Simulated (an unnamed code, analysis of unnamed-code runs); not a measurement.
# SrAl2S4 (Cccm): the host for defect calculations

Before any defect goes in: SrAl2S4 (Cccm) at rest, and how it screens a charge.

Method: plane-wave PAW DFT, PBEsol; relaxation of the host's cell and atoms, in the first sound run; inputs show where later runs differ, in the unnamed code.

This is a report of a sequence of runs, with most program output left out.

## Step 1: The starting structure

It takes space group Cccm (No. 66, orthorhombic). The conventional cell has a = 5.931 Å, b = 10.546 Å, c = 10.587 Å, α = 90.00°, β = 90.00°, γ = 90.00°. Nearest to Sr lie 8 S at 3.13 to 3.17 Å. Nearest to Al lie 4 S at 2.24 to 2.28 Å. Nearest to S lie 2 Al at 2.24 to 2.28 Å and 2 Sr at 3.13 Å. Nearest to S lie 2 Al at 2.26 Å and 2 Sr at 3.17 Å. Farther neighbours and most contacts between anions are not listed.

## Step 2: Host cell relaxation

Cell and atoms are relaxed together, until forces and stress fall under their thresholds.

The input, cell/input.yaml:

```yaml
crystal:
  lattice:
    - [2.9654553, -5.2730813, 0.0]
    - [2.9654553, 5.2730813, 0.0]
    - [0.0, 0.0, 10.5868892]
  atoms:
    - { symbol: Sr, position: [0.5, 0.5, 0.25] }
    - { symbol: Sr, position: [0.5, 0.5, 0.75] }
    - { symbol: Al, position: [0.76168998, 0.24042038, 0.0] }
    - { symbol: Al, position: [0.23831002, 0.75957962, 0.0] }
    - { symbol: Al, position: [0.75957962, 0.23831002, 0.5] }
    - { symbol: Al, position: [0.24042038, 0.76168998, 0.5] }
    - { symbol: S, position: [0.35508661, 0.17671087, 0.0] }
    - { symbol: S, position: [0.64491339, 0.82328913, 0.0] }
    - { symbol: S, position: [0.82328913, 0.64491339, 0.5] }
    - { symbol: S, position: [0.17671087, 0.35508661, 0.5] }
    - { symbol: S, position: [0.5, 0.0, 0.33887096] }
    - { symbol: S, position: [0.0, 0.5, 0.16112904] }
    - { symbol: S, position: [0.5, 0.0, 0.66112904] }
    - { symbol: S, position: [0.0, 0.5, 0.83887096] }
basis:
  ecutwfc: 420
  xc_grid: 2
hamiltonian:
  xc: pbesol
kpoints:
  mp_grid: { grid: [6, 6, 3] }
scf:
  occupations: { method: fixed }
  max_iter: 100
relax:
  f_tol: 0.005
  max_steps: 60
  cell: {}
output:
  forces: true
  stress: true
checkpoint:
  write: "../cell.run"
  compress: false
  write_wavefunctions: false
  write_every: 100000
```

On the command line:

```bash
dft run input.yaml --threads 12 --pin off --max-ram 56524MiB --backend cuda --events-out ev --progress --plain --runs-dir out
```

It took 4.2 s on 1 × NVIDIA GB200 with 12 threads of Arm Neoverse V2, shared host; peak memory 1.2 GiB.

Relaxation path:

```csv
step,energy less that of the first step (eV),largest force component (eV/Å),pressure (GPa),volume (Å³)
1,0.0000,0.2600,-0.55,331.10
3,-0.0703,0.0239,0.06,319.58
5,-0.0707,0.0089,0.00,319.42
7,-0.0700,0.0038,-0.01,319.45
```

The log counts 1 steps on a newly chosen plane-wave basis, not all of them marked here; energy and pressure can jump at such steps.

```csv
"conventional cell, symmetrised",before,after,change
a (Å),5.931,5.917,-0.2 %
b (Å),10.546,10.367,-1.7 %
c (Å),10.587,10.416,-1.6 %
volume (Å³/atom),23.65,22.82,-3.5 %
```

The atoms that moved most (Å, as changes of fractional coordinates times the final cell):

```csv
atom,dx,dy,dz,length
S12,0.000,0.000,0.042,0.042
S11,0.000,0.000,-0.042,0.042
S13,0.000,0.000,0.042,0.042
S14,0.000,0.000,-0.042,0.042
S8,-0.009,-0.041,0.000,0.042
S9,-0.009,0.041,0.000,0.042
S10,0.009,-0.041,0.000,0.042
S7,0.009,0.041,0.000,0.042
```

Numbers from this step:

- pressure: -0.008511 GPa

The relaxation ends with a largest force component of 0.0038 eV/Å and a pressure of -0.01 GPa.

## Step 3: Dielectric tensors of the host

The response to a uniform electric field gives the electronic dielectric tensor.

This step: plane-wave PAW DFPT, PBEsol; dielectric tensors, Born charges and zone-centre modes of the host (unnamed code).

The input, eps/input.yaml:

```yaml
crystal:
  lattice:
    - [2.9585408607, -5.18341473, 0.0]
    - [2.9585408607, 5.18341473, 0.0]
    - [0.0, 0.0, 10.4156432551]
  atoms:
    - { symbol: Sr, position: [0.5, 0.5, 0.25] }
    - { symbol: Sr, position: [0.5, 0.5, 0.75] }
    - { symbol: Al, position: [0.7627001477, 0.2396708859, 0.0] }
    - { symbol: Al, position: [0.2372998523, 0.7603291141, 0.0] }
    - { symbol: Al, position: [0.7603291141, 0.2372998523, 0.5] }
    - { symbol: Al, position: [0.2396708859, 0.7627001477, 0.5] }
    - { symbol: S, position: [0.3527078242, 0.1821549607, 0.0] }
    - { symbol: S, position: [0.6472921758, 0.8178450393, 0.0] }
    - { symbol: S, position: [0.8178450393, 0.6472921758, 0.5] }
    - { symbol: S, position: [0.1821549607, 0.3527078242, 0.5] }
    - { symbol: S, position: [0.5, 0.0, 0.3348554754] }
    - { symbol: S, position: [0.0, 0.5, 0.1651445246] }
    - { symbol: S, position: [0.5, 0.0, 0.6651445246] }
    - { symbol: S, position: [0.0, 0.5, 0.8348554754] }
basis:
  ecutwfc: 420
hamiltonian:
  xc: pbesol
kpoints:
  mp_grid: { grid: [5, 5, 3] }
scf:
  occupations: { method: fixed }
  max_iter: 100
phonons:
  method: dfpt
  dielectric: true
  rigid_motions: translations
```

Run time: 18 s. Hardware: 1 × NVIDIA GB200 with 12 threads; peak memory 4.6 GiB.

Electronic dielectric tensor:

```
5.15 0.00 0.00
0.00 4.65 0.00
0.00 0.00 4.64
```

Static dielectric tensor:

```
9.33 0.00 0.00
0.00 8.46 0.00
0.00 0.00 7.92
```

The principal values of the electronic dielectric tensor are 4.64, 4.65 and 5.15. The principal values of the static dielectric tensor are 7.92, 8.46 and 9.33.

## Step 4: Primitive cell on a dense mesh

A dense mesh gives the host's converged energy, against which the supercell's sampling is tested.

This step: plane-wave PAW DFT, PBEsol; single point of the host's primitive cell on a dense mesh (unnamed code).

dense/input.yaml, as its differences from eps/input.yaml of step 3:

```diff
@@ -22,2 +22,3 @@
   ecutwfc: 420
+  xc_grid: 2
 hamiltonian:
@@ -25,9 +26,5 @@
 kpoints:
-  mp_grid: { grid: [5, 5, 3] }
+  mp_grid: { grid: [6, 6, 3] }
 scf:
-  occupations: { method: fixed }
-  max_iter: 100
-phonons:
-  method: dfpt
-  dielectric: true
-  rigid_motions: translations
+  occupations: { method: fermi_dirac, width: 0.01 }
+  max_iter: 80
```

It took 2.8 s on 1 × NVIDIA GB200 with 12 threads; peak memory 1.1 GiB.

## Step 5: Self-consistent run

This step: plane-wave PAW DFT, PBEsol; single point of the defect-free supercell, a test of its k-points (unnamed code).

System of this step: SrAl2S4 (Cccm). The cell holds 252 atoms: 36 Sr, 72 Al and 144 S. Its edges and angles: a = 17.905 Å, b = 17.905 Å, c = 20.831 Å, α = 90.0°, β = 90.0°, γ = 120.6°.

The input, pristine.sampling/input.yaml:

```yaml
crystal:
  lattice:
    - [8.8756225822, -15.5502441899, 0.0]
    - [8.8756225822, 15.5502441899, 0.0]
    - [0.0, 0.0, 20.8312865102]
  atoms:
    - { symbol: Sr, position: [0.1666666667, 0.1666666667, 0.125] }
    - { symbol: Sr, position: [0.1666666667, 0.1666666667, 0.375] }
    - { symbol: Al, position: [0.2542333826, 0.0798902953, 0.0] }
    - { symbol: Al, position: [0.0790999508, 0.253443038, 0.0] }
    - { symbol: Al, position: [0.253443038, 0.0790999508, 0.25] }
    - { symbol: Al, position: [0.0798902953, 0.2542333826, 0.25] }
    - { symbol: S, position: [0.1175692747, 0.0607183202, 0.0] }
    - { symbol: S, position: [0.2157640586, 0.2726150131, 0.0] }
    - { symbol: S, position: [0.2726150131, 0.2157640586, 0.25] }
    - { symbol: S, position: [0.0607183202, 0.1175692747, 0.25] }
    - { symbol: S, position: [0.1666666667, 0.0, 0.1674277377] }
    - { symbol: S, position: [0.0, 0.1666666667, 0.0825722623] }
    - { symbol: S, position: [0.1666666667, 0.0, 0.3325722623] }
    - { symbol: S, position: [0.0, 0.1666666667, 0.4174277377] }
    - { symbol: Sr, position: [0.1666666667, 0.1666666667, 0.625] }
    - { symbol: Sr, position: [0.1666666667, 0.1666666667, 0.875] }
    - { symbol: Al, position: [0.2542333826, 0.0798902953, 0.5] }
    - { symbol: Al, position: [0.0790999508, 0.253443038, 0.5] }
    - { symbol: Al, position: [0.253443038, 0.0790999508, 0.75] }
    - { symbol: Al, position: [0.0798902953, 0.2542333826, 0.75] }
    - { symbol: S, position: [0.1175692747, 0.0607183202, 0.5] }
    - { symbol: S, position: [0.2157640586, 0.2726150131, 0.5] }
    - { symbol: S, position: [0.2726150131, 0.2157640586, 0.75] }
    - { symbol: S, position: [0.0607183202, 0.1175692747, 0.75] }
    - { symbol: S, position: [0.1666666667, 0.0, 0.6674277377] }
    - { symbol: S, position: [0.0, 0.1666666667, 0.5825722623] }
    - { symbol: S, position: [0.1666666667, 0.0, 0.8325722623] }
    - { symbol: S, position: [0.0, 0.1666666667, 0.9174277377] }
    - { symbol: Sr, position: [0.1666666667, 0.5, 0.125] }
    - { symbol: Sr, position: [0.1666666667, 0.5, 0.375] }
[... 216 atom lines left out ...]
    - { symbol: S, position: [0.9392816798, 0.8824307253, 0.75] }
    - { symbol: S, position: [0.7273849869, 0.7842359414, 0.75] }
    - { symbol: S, position: [0.8333333333, 0.6666666667, 0.6674277377] }
    - { symbol: S, position: [0.6666666667, 0.8333333333, 0.5825722623] }
    - { symbol: S, position: [0.8333333333, 0.6666666667, 0.8325722623] }
    - { symbol: S, position: [0.6666666667, 0.8333333333, 0.9174277377] }
basis:
  ecutwfc: 420
  xc_grid: 2
hamiltonian:
  xc: pbesol
kpoints:
  mp_grid: { grid: [1, 1, 1] }
scf:
  occupations: { method: fermi_dirac, width: 0.01 }
  max_iter: 80
```

Wall time 2.7 s (1 × NVIDIA GB200 with 12 threads); peak memory 1.8 GiB.

This step gave:

```yaml
energy_over_dense_mesh: 3.69e-4 eV/atom
```

## Step 6: Defect free supercell relaxed from its symmetric sites

This cell, the one that will hold the defects, is built from the relaxed host. Its coarser k-points can move the atoms a little, so it is relaxed from the symmetric sites, as the reference for the test of stability.

This step: plane-wave PAW DFT, PBEsol; relaxation of the defect-free supercell from its symmetric sites (unnamed code).

pristine.symmetric/input.yaml, as its differences from pristine.sampling/input.yaml of step 5:

```diff
@@ -53 +53,12 @@
   max_iter: 80
+output:
+  forces: true
+relax:
+  f_tol: 0.01
+  max_steps: 60
+  escape_saddle: false
+checkpoint:
+  write: "../pristine.symmetric.run"
+  compress: false
+  write_wavefunctions: false
+  write_every: 100000
```

Wall time 4.3 s (1 × NVIDIA GB200 with 12 threads); peak memory 1.9 GiB.

Hardly anything moved in the relaxation; the energy changed by under 0.2 meV an atom.

## Step 7: Defect free supercell relaxed from displaced atoms

This step: plane-wave PAW DFT, PBEsol; relaxation of the defect-free supercell from random displacements, a test of the host's stability (unnamed code).

pristine.rattled/input.yaml, as its differences from pristine.symmetric/input.yaml of step 6:

```diff
@@ -57,6 +57,6 @@
   f_tol: 0.01
-  max_steps: 60
-  escape_saddle: false
+  max_steps: 120
+  random_displacement: { amplitude: 0.08, seed: 57 }
 checkpoint:
-  write: "../pristine.symmetric.run"
+  write: "../pristine.rattled.run"
   compress: false
```

Elapsed: 10 s, on 1 × NVIDIA GB200 with 12 threads; peak memory 2 GiB; 25 s of CPU time.

The steps of the relaxation:

```csv
step,energy less that of the first step (eV),largest force component (eV/Å)
1,0.0000,2.2524
3,-7.4617,0.0292
5,-7.4681,0.0031
```

The relaxation ends 30 meV an atom lower than the displaced start, with a largest force component of 0.0031 eV/Å.

## Step 8: Outcome

| Property | Result |
| --- | --- |
| primitive cell vectors, lengths | 5.968, 5.968, 10.416 Å |
| electronic dielectric constant | principal values (4.64, 4.65, 5.15) |
| static dielectric constant | principal values (7.92, 8.46, 9.33) |
| gap on the k-mesh of the response run (PBEsol) | 3.83 eV |
| supercell relaxed in its symmetry less the displaced and relaxed one | 0.000 eV |
| energy an atom at the zone centre alone less that on the dense mesh | 0.000 eV |

In words: Step 7: The energy fell by 7.468 eV from the randomly displaced start; the atoms end within 0.005 Å of the sites as typed, once the mean shift is taken out. The displaced cell ends within 0.01 eV of the symmetric one relaxed in its symmetry, so no lower structure shows in this supercell. The k-mesh can miss the band edges, so this gap is an upper bound at this level. All at zero temperature.

[Logs are printed without paths, hosts, clocks, repeated set-up lines and the standing remarks that a program may print on its own settings, such as how far it seeks lower states.]

[Hosts, paths, dates, database ids (printed as entryN), source tags and the programs' standing remarks are cut or masked in the printed files.]

[Runs of the host that timed out are not shown.]

[For some hosts the program warned that the k-mesh of the response run may be too coarse for force constants and the static dielectric constant; such warnings are not always shown.]
